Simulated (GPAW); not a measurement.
Consider CdO (Monteponite, Fm-3m).

```cif
data_structure
_symmetry_space_group_name_H-M 'P 1'
_symmetry_Int_Tables_number 1
_cell_length_a 3.3227
_cell_length_b 3.3227
_cell_length_c 3.3227
_cell_angle_alpha 60.000
_cell_angle_beta 60.000
_cell_angle_gamma 60.000
_cell_volume 25.94
loop_
_atom_site_label
_atom_site_type_symbol
_atom_site_fract_x
_atom_site_fract_y
_atom_site_fract_z
_atom_site_occupancy
Cd1 Cd 0.00000 0.00000 0.00000 1
O2 O 0.50000 0.50000 0.50000 1
```

Absorber: atom 2, with 6 Cd at 2.35 Å (octahedral, site symmetry m-3m). Method: GPAW, LDA, excited-electron core hole (neutral cell), 12-atom cell with 5.8 Å between holes, 4×4×4 k points, dipole transitions, Gaussian full width 0.9 eV up to 4 eV, rising linearly to 3.5 eV at 25 eV.

**Question.** Predict the near-edge structure at the O K edge.

Main maxima up to 24 eV above the zero (height): 2.1 eV (2.38), 4.1 eV (2.05), 5.4 eV (2.11), 9.6 eV (1.05) and 21.9 eV (2.26). A K edge sees empty p states on the absorber. The total-energy difference is 533.56 eV. One term is added: -8.83 eV, since the hole is spin-paired here and a spin-polarised one costs that much less in the free atom (computed apart). The photon energy is then 524.73 eV. The functional leaves an error in such absolute values: in the free atom LDA prices this hole 4.1 eV below PBE (computed apart), and PBE is itself good to a few eV.

The O K spectrum (energy from the lowest empty level; intensity scaled to a mean of 1 over the first 20 eV):

| E (eV) | intensity |
| --- | --- |
| -2.00 | 0.00 |
| -1.25 | 0.00 |
| -0.50 | 0.06 |
| 0.25 | 0.61 |
| 1.00 | 1.43 |
| 1.75 | 2.31 |
| 2.50 | 2.25 |
| 3.25 | 1.66 |
| 4.00 | 2.02 |
| 4.75 | 1.94 |
| 5.50 | 2.11 |
| 6.25 | 1.74 |
| 7.00 | 1.10 |
| 7.75 | 0.67 |
| 8.50 | 0.70 |
| 9.25 | 1.00 |
| 10.00 | 0.96 |
| 10.75 | 0.60 |
| 11.50 | 0.37 |
| 12.25 | 0.30 |
| 13.00 | 0.31 |
| 13.75 | 0.30 |
| 14.50 | 0.27 |
| 15.25 | 0.27 |
| 16.00 | 0.32 |
| 16.75 | 0.40 |
| 17.50 | 0.52 |
| 18.25 | 0.66 |
| 19.00 | 0.89 |
| 19.75 | 1.25 |
| 20.50 | 1.72 |
| 21.25 | 2.13 |
| 22.00 | 2.25 |
| 22.75 | 2.06 |
| 23.50 | 1.67 |
| 24.25 | 1.26 |
| 25.00 | 0.93 |
| 25.75 | 0.70 |
| 26.50 | 0.55 |
| 27.25 | 0.49 |
| 28.00 | 0.53 |
| 28.75 | 0.66 |
| 29.50 | 0.85 |
| 30.25 | 1.05 |
| 31.00 | 1.17 |

The unit cell's mesh shows no gap over 0.35 eV. That is right for a metallic compound; for a small-gap or correlated insulator it would be the fault of the functional or of the assumed magnetic order, and the hole would be screened too well. The holes are only 5.8 Å apart, so the shape is probably not converged with cell size; no larger cell was run here. The mesh is coarse (0.33 Å⁻¹ between points), so small maxima may be mesh ripples. Lifetime broadening is put in by hand, and intensities beyond about 20 eV depend on it and on the partial waves. The structure is a published determination, not relaxed.

Wall times of the underlying runs (GPAW, LDA, CdO, cutoff 500 eV), all on 2 MPI ranks of Arm Neoverse V1, shared host:

| run | atoms | k-mesh | spectrum's k-mesh | empty bands | core hole | wall time |
| --- | --- | --- | --- | --- | --- | --- |
| SCF | 2 | 9×9×9 | – | – | – | 6.1 s |
| core-level spectrum | 12 | 3×4×4 | 4×4×4 | 96 | XCH | 4.6 min |

[Banner, clock and machine lines of the logs are left out without a mark of their own.]

[Logs are printed without paths, hosts, clocks, repeated set-up lines and the standing remarks that a program may print on its own settings, such as how far it seeks lower states.]

[Hosts, paths, dates, database ids (printed as entryN), source tags and the programs' standing remarks are cut or masked in the printed files.]

[Lists of maxima count a maximum above −3 eV only where it reaches 4 % of the highest in the window and stands out from its surroundings by 2 % of it (1.5 % where it reaches 55 %); shoulders and weaker maxima are passed over, and of the rest the first, up to two pre-edge ones and the few strongest are named.]
